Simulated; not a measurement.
**Bands by layer and vacuum level of the (100) face of ZnNi (8-atom slab)**

Wanted: the bands by layer, the work function or ionisation potential, and valence spectra of the (100) face of ZnNi (8-atom slab).

Main program and level: unnamed code; DFT, PBEsol, plane-wave PAW, default files, scalar-relativistic.

The database entry behind the starting cell is an old determination (1936), so it need not match the best structure at ambient conditions.

## 1. The starting structure

Symmetry: P4/mmm, No. 123, tetragonal system. Conventional cell: a = 2.754 Å, b = 2.754 Å, c = 3.214 Å, α = 90.00°, β = 90.00°, γ = 90.00°. Nearest to Zn lie 8 Ni at 2.52 Å and 4 Zn at 2.75 Å. Ni has 8 Zn at 2.52 Å and 4 Ni at 2.75 Å nearest. Farther neighbours are not listed.

As a file:

```cif
data_structure
_symmetry_space_group_name_H-M 'P 1'
_symmetry_Int_Tables_number 1
_cell_length_a 2.7542
_cell_length_b 2.7542
_cell_length_c 3.2140
_cell_angle_alpha 90.000
_cell_angle_beta 90.000
_cell_angle_gamma 90.000
_cell_volume 24.38
loop_
_atom_site_label
_atom_site_type_symbol
_atom_site_fract_x
_atom_site_fract_y
_atom_site_fract_z
_atom_site_occupancy
Zn1 Zn 0.50000 0.50000 0.50000 1
Ni2 Ni 0.00000 0.00000 0.00000 1
```

## 2. The crystal that the slab is cut from

The crystal itself, as given and without relaxation, is the reference for what the surface changes.

input.yaml

```yaml
crystal:
  lattice:
    - [2.7541809127, 0.0, 0.0]
    - [0.0, 2.7541809127, 0.0]
    - [0.0, 0.0, 3.214]
  atoms:
    - { symbol: Zn, position: [0.5, 0.5, 0.5] }
    - { symbol: Ni, position: [0.0, 0.0, 0.0], spin: 1.0 }
magnetization:
  spin_polarized: true
kpoints:
  mp_grid: { grid: [8, 8, 8] }
scf:
  occupations: { method: fermi_dirac, width: 0.05 }
  n_extra_bands: 4
hamiltonian:
  xc: pbesol
  pseudopotentials: { kind: paw }
output:
  forces: true
  stress: true
```

Started as:

```
dft run input.yaml --threads 4 --pin off --max-ram 14336MiB --backend cpu --events-out ev --progress --plain --runs-dir out
```

Numbers of over 12 decimals in the logs are rounded to 6 here.

Log:

```text
Warning: the band count 19 (scf.n_extra_bands) hosts the net moment |M| = 1.0000 μB (N_el = 30) but caps the reachable moment at 2·n_bands − N_el = 8.0000 μB, below the 20 bands that the automatic rule leaves for it — a moment growing past the seed, or the majority channel's smearing tail, pins there with fewer empty majority states than that count leaves; raise or omit scf.n_extra_bands unless the cap is intended
scf.n_extra_bands = 4 over 15 filled bands (N_el = 30.0): the run solves 19 bands
Engine: dft, aarch64-unknown-linux-gnu
Pseudopotentials: kind: paw
Pseudopotential: Zn, paw, valence charge 12, recommended cutoff 420 eV (normal), Zn.paw
Pseudopotential: Ni, paw, valence charge 18, recommended cutoff 420 eV (normal), Ni.paw
Functional definition: PBEsol
  exchange = pbesol_x
  correlation = pbesol_c
Crystal: 2 atoms, lattice volume = 24.380 Å³
Basis set: ecut = 420 eV, 495 PW (Γ), exchange–correlation on 40×40×48 points (8 copies of the dense FFT grid, shifted against one another)
Bands: 19, of which v1, the nominal top of the filled ones, is band 15 counted from 1 (14 counted from 0)
Symmetry: 16 space group operations
Space group: P4/mmm (ITA 123), of the structure as read, at distance tolerance 2.9e-5 Å
Magnetic group: BNS 123.339 (UNI 999), of the structure as read, at distance tolerance 2.9e-5 Å
k-points: 75 of 512
Non-local potential: Zn, projectors of the file, l = 0: 2, l = 1: 2, l = 2: 3, l = 3: 1
Non-local potential: Ni, projectors of the file, l = 0: 3, l = 1: 2, l = 2: 3, l = 3: 1
PAW form: soft (Blöchl's): semilocal exchange-correlation on the pseudo side does not see the compensation charge
PAW frozen core: Zn, regenerated for the run's functional, and the local potential with it (the file was generated under x = pbe(κ = 0.804, μ = 0.219515), c = pbe(β = 0.066725))
PAW frozen core: Ni, regenerated for the run's functional, and the local potential with it (the file was generated under x = pbe(κ = 0.804, μ = 0.219515), c = pbe(β = 0.066725))
PAW one-centre angular grid: Zn, 590 points (default); XC on 64 Gauss nodes
PAW one-centre angular grid: Ni, 590 points (default); XC on 64 Gauss nodes
Initial density: superposition of atomic densities (chi_scale 0.1, normalization cell)
Starting moments: Σ|m| = 1 μB on 1 of 2 sites
Initial wavefunctions: pseudopotential atomic-orbital guess
Functional: x = pbesol(κ = 0.804, μ = 0.123457), c = pbesol(β = 0.046)
SCF iter   1: F=—  HF=-9085.161019 eV  |F-HF|=—  |Δ(HF+E_count)|=         —  Δρ=9.76e-2 (↑8.68e-2 ↓9.76e-2)  dr2=1.58e0  dr2_m=1.53e0  M=0.091 μB ∫|m|=0.143 μB  β_m=0.30  ethr=3.10e-3  ⟨swp⟩=5.5  Hψ=12029  notcnv=0
Mixer restart at iter 1: flushing history
preconditioner: auto → none  [metal: Δε(μ)=0.008 eV  Ē_g=10.162 eV  σ=0.050 eV  W_gap=0.04  n_scr=6 (ndim 8)  ℏωp=35.3 eV  f_vac=0.000  D(μ)=1.01/eV (n_scr^D=6)  sad-step TF]
SCF iter   2: F=—  HF=-9085.512124 eV  |F-HF|=—  |Δ(HF+E_count)|=   3.51e-1  Δρ=7.98e-2 (↑5.20e-2 ↓7.98e-2)  dr2=7.09e-1  dr2_m=8.92e-1  M=0.049 μB ∫|m|=0.094 μB  β_m=0.58  ethr=3.10e-3  ⟨swp⟩=2.0  Hψ=6033  notcnv=0  defer=10
SCF iter   3: F=—  HF=-9086.835949 eV  |F-HF|=—  |Δ(HF+E_count)|=    1.32e0  Δρ=6.43e-2 (↑6.43e-2 ↓3.75e-2)  dr2=1.41e0  dr2_m=5.05e-2  M=0.012 μB ∫|m|=0.031 μB  β_m=0.48  ethr=2.36e-3  ⟨swp⟩=3.2  Hψ=6735  notcnv=0  defer=12
SCF iter   4: F=—  HF=-9086.457879 eV  |F-HF|=—  |Δ(HF+E_count)|=   3.78e-1  Δρ=3.89e-2 (↑2.81e-2 ↓3.89e-2)  dr2=8.43e-1  dr2_m=6.98e-3  M=0.003 μB ∫|m|=0.015 μB  β_m=0.36  ethr=2.36e-3  ⟨swp⟩=2.9  Hψ=6882  notcnv=0  defer=10
SCF iter   5: F=—  HF=-9086.376060 eV  |F-HF|=—  |Δ(HF+E_count)|=   8.18e-2  Δρ=6.39e-3 (↑6.39e-3 ↓5.48e-3)  dr2=3.08e-2  dr2_m=1.39e-4  M=-0.001 μB ∫|m|=0.007 μB  β_m=0.60  ethr=2.36e-3  ⟨swp⟩=2.0  Hψ=4640  notcnv=0  defer=14
SCF iter   6: F=—  HF=-9086.379734 eV  |F-HF|=—  |Δ(HF+E_count)|=   3.67e-3  Δρ=2.83e-3 (↑2.02e-3 ↓2.83e-3)  dr2=1.70e-3  dr2_m=4.86e-4  M=0.001 μB ∫|m|=0.004 μB  β_m=0.80  ethr=1.03e-4  ⟨swp⟩=2.3  Hψ=5714  notcnv=0  defer=12
SCF iter   7: F=—  HF=-9086.380463 eV  |F-HF|=—  |Δ(HF+E_count)|=   7.29e-4  Δρ=7.20e-4 (↑7.20e-4 ↓6.18e-4)  dr2=2.07e-4  dr2_m=7.66e-7  M=-0.000 μB ∫|m|=0.001 μB  β_m=0.76  ethr=5.68e-6  ⟨swp⟩=2.0  Hψ=4704  notcnv=0  defer=12
SCF iter   8: F=—  HF=-9086.380374 eV  |F-HF|=—  |Δ(HF+E_count)|=   8.95e-5  Δρ=5.98e-5 (↑5.45e-5 ↓5.98e-5)  dr2=2.91e-6  dr2_m=1.30e-7  M=-0.000 μB ∫|m|=0.000 μB  β_m=0.76  ethr=6.90e-7  ⟨swp⟩=2.6  Hψ=4656  notcnv=0  defer=12
SCF iter   9: F=—  HF=-9086.380375 eV  |F-HF|=—  |Δ(HF+E_count)|=   1.18e-6  Δρ=3.62e-5 (↑2.32e-5 ↓3.62e-5)  dr2=6.56e-7  dr2_m=3.36e-8  M=-0.000 μB ∫|m|=0.000 μB  β_m=0.80  ethr=9.70e-9  ⟨swp⟩=2.2  Hψ=3966  notcnv=0  defer=12
SCF iter  10: F=—  HF=-9086.380375 eV  |F-HF|=—  |Δ(HF+E_count)|=   5.52e-8  Δρ=5.77e-6 (↑5.77e-6 ↓2.94e-6)  dr2=2.58e-9  dr2_m=3.35e-9  M=-0.000 μB ∫|m|=0.000 μB  β_m=0.90  ethr=2.19e-9  ⟨swp⟩=2.0  Hψ=3769  notcnv=0  defer=12
SCF iter  11: F=—  HF=-9086.380375 eV  |F-HF|=—  |Δ(HF+E_count)|=   1.18e-9  Δρ=2.80e-6 (↑2.80e-6 ↓1.16e-6)  dr2=2.56e-9  dr2_m=1.98e-10  M=-0.000 μB ∫|m|=0.000 μB  β_m=0.91  ethr=8.61e-12  ⟨swp⟩=2.1  Hψ=4876  notcnv=0  defer=12
SCF iter  12: F=-9086.380375 eV  HF=-9086.380375 eV  |F-HF|=1.49e-9  |Δ(HF+E_count)|=  1.31e-10  Δρ=1.52e-6 (↑1.52e-6 ↓1.48e-6)  dr2=1.66e-9  dr2_m=1.94e-13  M=-0.000 μB ∫|m|=0.000 μB  ethr=8.54e-12  ⟨swp⟩=2.0  Hψ=8235  notcnv=0
SCF 1 converged in 12 iterations: F = -9086.380375 eV  dr2 = 1.66e-9
  greatest PAW one-centre occupation: 1.001 electrons in one spin orbital (limit 2), on the Ni atom at site 1 (counted from 0), in its partial waves of l = 1
WARN: the starting moments were not kept: the SCF closed with an absolute magnetisation of 5.0e-7 μB, where they sum to 1 μB in size (1 site). That is at most 0.1 of that sum. Measured as dr2_m measures the in/out step, that magnetisation stands 1.8e-13 eV from none, at or under the dr2_threshold of 1.0e-7 eV: it is no larger than a step whose dr2_m would equal this threshold. The system may hold no moment; this SCF  [...]
SCF converged after 12 iterations
Magnetization: -0.0000 μB (15.0000 up, 15.0000 down)
Absolute magnetization: 0.0000 μB (∫|ρ↑−ρ↓|, with the PAW one-centre terms)
Spin contamination: 0.0000 ħ² per cell (⟨S²⟩ above its minimum at these occupations)
Per-site moments (μB) at R_I (Å): [(-3.701690444632871e-8, 1.041528), (1.6942828943094174e-7, 1.041528)]
Free energy (F): -9086.380375 eV
Harris-Foulkes:  -9086.380375 eV  (|F-HF|=1.49e-9)
Internal energy: -9086.375197 eV  (E = F + TS)
E sigma→0 (E₀):  -9086.377786 eV
Entropy (-TS):   -0.005178 eV (-2.589 meV/atom)
Fermi energy:    14.616139 eV
--- Per-component energies (eV) ---
  E_band       = -242.732319
  E_kinetic    = 416.195937
  E_local      = -5160.658746  (includes V_loc(G=0)·N_el)
  E_nonlocal   = 1252.274083
  E_hartree    = 2166.900259
  E_xc         = -221.000039
  E_vxc        = -162.897658  (∫ρ·V_xc dr)
  E_paw        = -3386.473122  (= ΣΔE_a)
  E_vpaw       = -921.449511  (= ΣTr[D̂ρ^β])
  E_aug_tail   = 0.000149  (compensation charges beyond the density's cutoff)
  E_ewald      = -4154.608361
  E_core_change = 0.994644  (= ΣΔE_core)
  E_smearing   = -0.005178  (= −TS)
  E_closure    = 0.000000  (closes the sum)
  Σ components = -9086.380375   (vs F -9086.380375, Δ=0.00e0)
--- Forces (eV/Å), atoms counted from 1 ---
  atom   1  Zn     0.00000000     0.00000000     0.00000000
  atom   2  Ni    -0.00000000    -0.00000000     0.00000000
  max |Σ_I F_I| component: 2.37e-29 eV/Å
--- Stress (GPa, compression-positive) ---
       -9.511221       0.000000       0.000000
        0.000000      -9.511221       0.000000
        0.000000       0.000000      -8.111045
  P = ⅓ Tr σ = -9.0445 GPa (-90.445 kbar)
```

The job ended after 1.8 s (4 threads of Arm Neoverse V2, shared host; peak memory 0.35 GiB).

Numbers from this step:

* free energy: -9086.3804 eV
* energy at zero smearing: -9086.3778 eV
* smearing term TS: 0.005178 eV
* Fermi energy: 14.62 eV
* symmetry operations: 16
* pressure: -9.044 GPa

At this lattice the functional leaves a pressure of -9.0 GPa, which narrows the bands against the functional's own equilibrium. The starting moments died away, so the state found is non-magnetic.

(Continued in part 2 of 3.)

[Logs are printed without paths, hosts, clocks, repeated set-up lines and the standing remarks that a program may print on its own settings, such as how far it seeks lower states.]

[Hosts, paths, dates, database ids (printed as entryN), source tags and the programs' standing remarks are cut or masked in the printed files.]

[Maps of the electrostatic potential energy from the program leave out the sawtooth potential of an applied field or a dipole correction, so their vacuum need not be flat; work functions include it.]
